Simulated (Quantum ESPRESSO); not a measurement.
# BaMn2P2: which magnetic order is lowest

Aim: find out which collinear order of BaMn2P2 costs least.

Method: PBE; plane waves with GBRV 1.5 PBE potentials, no spin-orbit coupling, in Quantum ESPRESSO 7.5.

**What experiment says.**

“Nature of the Magnetic Order in BaMn2As2” (2009, arxiv:0907.4094) quotes from earlier work for BaMn2P2, tetragonal ThCr2Si2-type (quoted from earlier work): moment (ordered moment per Mn) 4.2 ± 0.1 μB [literature value cited for comparison; measurement temperature and sample form not stated …].

Most raw output is cut from this account.

## (1) The starting structure

Symmetry: I4/mmm, No. 139, tetragonal system. The conventional cell has a = 4.037 Å, b = 4.037 Å, c = 13.061 Å, α = 90.00°, β = 90.00°, γ = 90.00°. Nearest to Ba lie 8 P at 3.41 Å. Nearest to Mn lie 4 P at 2.46 Å. Nearest to P lie 4 Mn at 2.46 Å and 4 Ba at 3.41 Å. Farther neighbours are not listed.

As a file:

```cif
data_structure
_symmetry_space_group_name_H-M 'I4/mmm'
_symmetry_Int_Tables_number 139
_cell_length_a 4.0370
_cell_length_b 4.0370
_cell_length_c 13.0610
_cell_angle_alpha 90.000
_cell_angle_beta 90.000
_cell_angle_gamma 90.000
_cell_volume 212.86
loop_
_atom_site_label
_atom_site_type_symbol
_atom_site_symmetry_multiplicity
_atom_site_Wyckoff_symbol
_atom_site_fract_x
_atom_site_fract_y
_atom_site_fract_z
_atom_site_occupancy
Ba1 Ba 2 a 0.00000 0.00000 0.00000 1
Mn1 Mn 4 d 0.00000 0.50000 0.25000 1
P1 P 4 e 0.00000 0.00000 0.35700 1
```

The cell comes from the Crystallography Open Database.

## (2) Run 1, typed as ferro ++

The signs are those of the starting moments on the seeded atoms, the atoms that are given a moment.

ASE passes magmoms on as starting_magnetization. pw.x reads values of 1 or more as Bohr magnetons; where all are smaller, it reads them as fractions of the valence charge.

pw.py reads:

```python
from ase import Atoms
from ase.calculators.espresso import Espresso, EspressoProfile

atoms = Atoms(['Ba', 'Mn', 'Mn', 'P', 'P'],
    cell=[[-2.0185, 2.0185, 6.5305],
         [2.0185, -2.0185, 6.5305],
         [2.0185, 2.0185, -6.5305]],
    scaled_positions=[[0.0, 0.0, 0.0],
         [0.75, 0.25, 0.5],
         [0.25, 0.75, 0.5],
         [0.357, 0.357, 0.0],
         [0.643, 0.643, 0.0]],
    pbc=True,
    magmoms=[0.0, 3.5, 3.5, 0.0, 0.0])
input_data = {
    'control': {'calculation': 'scf', 'prefix': 'pwscf', 'outdir': './tmp', 'disk_io': 'nowf'},
    'system': {'ecutwfc': 40.0, 'ecutrho': 280.0, 'nbnd': 38, 'occupations': 'smearing', 'smearing': 'fd', 'degauss': 0.00734986, 'nspin': 2},
    'electrons': {'conv_thr': 1e-08, 'electron_maxstep': 150, 'mixing_beta': 0.3},
}
atoms.calc = Espresso(
    profile=EspressoProfile(command='mpirun -n 4 pw.x -nk 4', pseudo_dir='pseudo'),
    pseudopotentials={'Ba': 'ba_pbe_v1.uspp.F.UPF', 'Mn': 'mn_pbe_v1.5.uspp.F.UPF', 'P': 'p_pbe_v1.5.uspp.F.UPF'},
    input_data=input_data,
    kpts=(10, 10, 10),
    koffset=(0, 0, 0))
atoms.get_potential_energy()
energy = atoms.calc.results['free_energy']
print(f'free energy: {energy:.6f} eV')
print('site moments (muB):', atoms.get_magnetic_moments().round(3))
```

espresso.pwi reads:

```
&CONTROL
   calculation      = 'scf'
   outdir           = './tmp'
   prefix           = 'pwscf'
   disk_io          = 'nowf'
   pseudo_dir       = 'pseudo'
/
&SYSTEM
   nbnd             = 38
   ecutwfc          = 40.0
   ecutrho          = 280.0
   occupations      = 'smearing'
   degauss          = 0.00734986
   smearing         = 'fd'
   nspin            = 2
   starting_magnetization(1) = 0.0
   starting_magnetization(2) = 3.5
   starting_magnetization(3) = 0.0
   ntyp             = 3
   nat              = 5
   ibrav            = 0
/
&ELECTRONS
   electron_maxstep = 150
   conv_thr         = 1e-08
   mixing_beta      = 0.3
/
&IONS
/
&CELL
/
&FCP
/
&RISM
/
ATOMIC_SPECIES
Ba  137.327 ba_pbe_v1.uspp.F.UPF
Mn  54.938044 mn_pbe_v1.5.uspp.F.UPF
P  30.973761998 p_pbe_v1.5.uspp.F.UPF

K_POINTS automatic
10 10 10  0 0 0

CELL_PARAMETERS angstrom
-2.01850000000000 2.01850000000000 6.53050000000000
2.01850000000000 -2.01850000000000 6.53050000000000
2.01850000000000 2.01850000000000 -6.53050000000000

ATOMIC_POSITIONS angstrom
Ba  0.0000000000 0.0000000000 0.0000000000  
Mn  -0.0000000000 2.0185000000 3.2652500000  
Mn  2.0185000000 0.0000000000 3.2652500000  
P  -0.0000000000 0.0000000000 4.6627770000  
P  -0.0000000000 0.0000000000 8.3982230000
```

The run is started by

```
OMP_NUM_THREADS=1 python3 pw.py > pw.log
```

The job ended after 7.6 min (4 MPI ranks of Arm Neoverse V1, shared host; peak memory 1.2 GiB).

Spin moment in the atom's sphere by atom:

```csv
atom,spin moment in the atom's sphere (μB)
Ba1,0.01
Mn2,2.67
Mn3,2.67
P4,-0.10
P5,-0.10
```

Read from the output:

```
smearing term TS       : 0.1757 eV
magnetization          : 5.485 μB
absolute magnetization : 6.152 μB
final state            : ferromagnetic
```

## (3) Start 2: antiferro +−

Edit pw.py of step 2 so:

```diff
@@ -13,6 +13,6 @@
     pbc=True,
-    magmoms=[0.0, 3.5, 3.5, 0.0, 0.0])
+    magmoms=[0.0, 3.5, -3.5, 0.0, 0.0])
 input_data = {
     'control': {'calculation': 'scf', 'prefix': 'pwscf', 'outdir': './tmp', 'disk_io': 'nowf'},
-    'system': {'ecutwfc': 40.0, 'ecutrho': 280.0, 'nbnd': 38, 'occupations': 'smearing', 'smearing': 'fd', 'degauss': 0.00734986, 'nspin': 2},
+    'system': {'ecutwfc': 40.0, 'ecutrho': 280.0, 'nbnd': 34, 'occupations': 'smearing', 'smearing': 'fd', 'degauss': 0.00734986, 'nspin': 2},
     'electrons': {'conv_thr': 1e-08, 'electron_maxstep': 150, 'mixing_beta': 0.3},
```

Edit espresso.pwi of step 2 so:

```diff
@@ -8,3 +8,3 @@
 &SYSTEM
-   nbnd             = 38
+   nbnd             = 34
    ecutwfc          = 40.0
@@ -17,4 +17,5 @@
    starting_magnetization(2) = 3.5
-   starting_magnetization(3) = 0.0
-   ntyp             = 3
+   starting_magnetization(3) = -3.5
+   starting_magnetization(4) = 0.0
+   ntyp             = 4
    nat              = 5
@@ -38,2 +39,3 @@
 Mn  54.938044 mn_pbe_v1.5.uspp.F.UPF
+Mn1 54.938044 mn_pbe_v1.5.uspp.F.UPF
 P  30.973761998 p_pbe_v1.5.uspp.F.UPF
@@ -51,3 +53,3 @@
 Mn  -0.0000000000 2.0185000000 3.2652500000  
-Mn  2.0185000000 0.0000000000 3.2652500000  
+Mn1 2.0185000000 0.0000000000 3.2652500000  
 P  -0.0000000000 0.0000000000 4.6627770000
```

The run is started by

```
OMP_NUM_THREADS=1 python3 pw.py > pw.log
```

Wall time 7 min (4 MPI ranks); peak memory 1.2 GiB; 28 min of CPU time.

Spin moment in the atom's sphere by atom:

```csv
atom,spin moment in the atom's sphere (μB)
Ba1,0.00
Mn2,3.31
Mn3,-3.31
P4,0.00
P5,0.00
```

Numbers from this step:

```yaml
smearing_term_ts: 0.03046 eV
magnetization: 0 μB
absolute_magnetization: 7.559 μB
final_state: antiferromagnetic
```

## (4) Run 3, typed as no spin polarisation

Edit pw.py of step 3 so:

```diff
@@ -12,7 +12,6 @@
          [0.643, 0.643, 0.0]],
-    pbc=True,
-    magmoms=[0.0, 3.5, -3.5, 0.0, 0.0])
+    pbc=True)
 input_data = {
     'control': {'calculation': 'scf', 'prefix': 'pwscf', 'outdir': './tmp', 'disk_io': 'nowf'},
-    'system': {'ecutwfc': 40.0, 'ecutrho': 280.0, 'nbnd': 34, 'occupations': 'smearing', 'smearing': 'fd', 'degauss': 0.00734986, 'nspin': 2},
+    'system': {'ecutwfc': 40.0, 'ecutrho': 280.0, 'nbnd': 34, 'occupations': 'smearing', 'smearing': 'fd', 'degauss': 0.00734986},
     'electrons': {'conv_thr': 1e-08, 'electron_maxstep': 150, 'mixing_beta': 0.3},
@@ -28,2 +27 @@
 print(f'free energy: {energy:.6f} eV')
-print('site moments (muB):', atoms.get_magnetic_moments().round(3))
```

The run is started by

```
OMP_NUM_THREADS=1 python3 pw.py > pw.log
```

Wall time 3 min (4 MPI ranks); peak memory 0.76 GiB.

Read from the output:

* smearing term TS: 0.2617 eV
* final state: non-magnetic (no spin polarisation)

## (5) Energies of the orders

An order is kept where moments of 0.15 μB or more survive with the typed signs; meshes match where a doubled cell samples the same k points as the first cell.

Orders:

```csv
start,final state,typed order kept,energy over the lowest (meV a seeded atom),largest site moment (μB),net moment (μB a cell of the first run),mesh matched,CPU time (s)
ferro ++,ferromagnetic,yes,352.6,2.669,5.485,yes,1826
antiferro +-,antiferromagnetic,yes,0,3.307,0,yes,1673
no spin polarisation,non-magnetic,-,725.4,0,0,yes,728.4
```

## (6) Outcome

```json
{
 "lowest state found": "antiferromagnetic (from antiferro +-)",
 "largest site moment": "3.31 μB",
 "next state with moments": "ferromagnetic, 353 meV a seeded atom higher",
 "state without moments": "725 meV a seeded atom higher"
}
```

In words: This is the lowest of 3 collinear or spinless starts, no proof of the ground state. A computed site moment is spin alone and hangs on the region that is counted: the program's spheres do not touch and miss the tail of the moment. Measured moments hold any orbital part as well, and belong to the order of the sample, which need not be the order of this run. Energies are free energies at an electronic temperature of 1160 K, which lowers moments and differences where the moments are itinerant.

Computed beside measured:

| quantity | measured | in the sphere |
| --- | --- | --- |
| moment (Mn) (μB) | 4.2 | 3.31 (-21.3 %) |

Measured values from arxiv:0907.4094 (2009).

How well it matches: The moment is off by -21.3 %. No cell relaxation is part of this session.

[Logs and program files are shortened in this print: banners, set-up blocks, solver, clock and traceback lines can be left out without a mark of their own.]

[Logs are printed without paths, hosts, clocks, repeated set-up lines and the standing remarks that a program may print on its own settings, such as how far it seeks lower states.]

[Hosts, paths, dates, database ids (printed as entryN), source tags and the programs' standing remarks are cut or masked in the printed files.]

[Where a cell is said to come from a database of computed structures, the database is the Materials Project.]
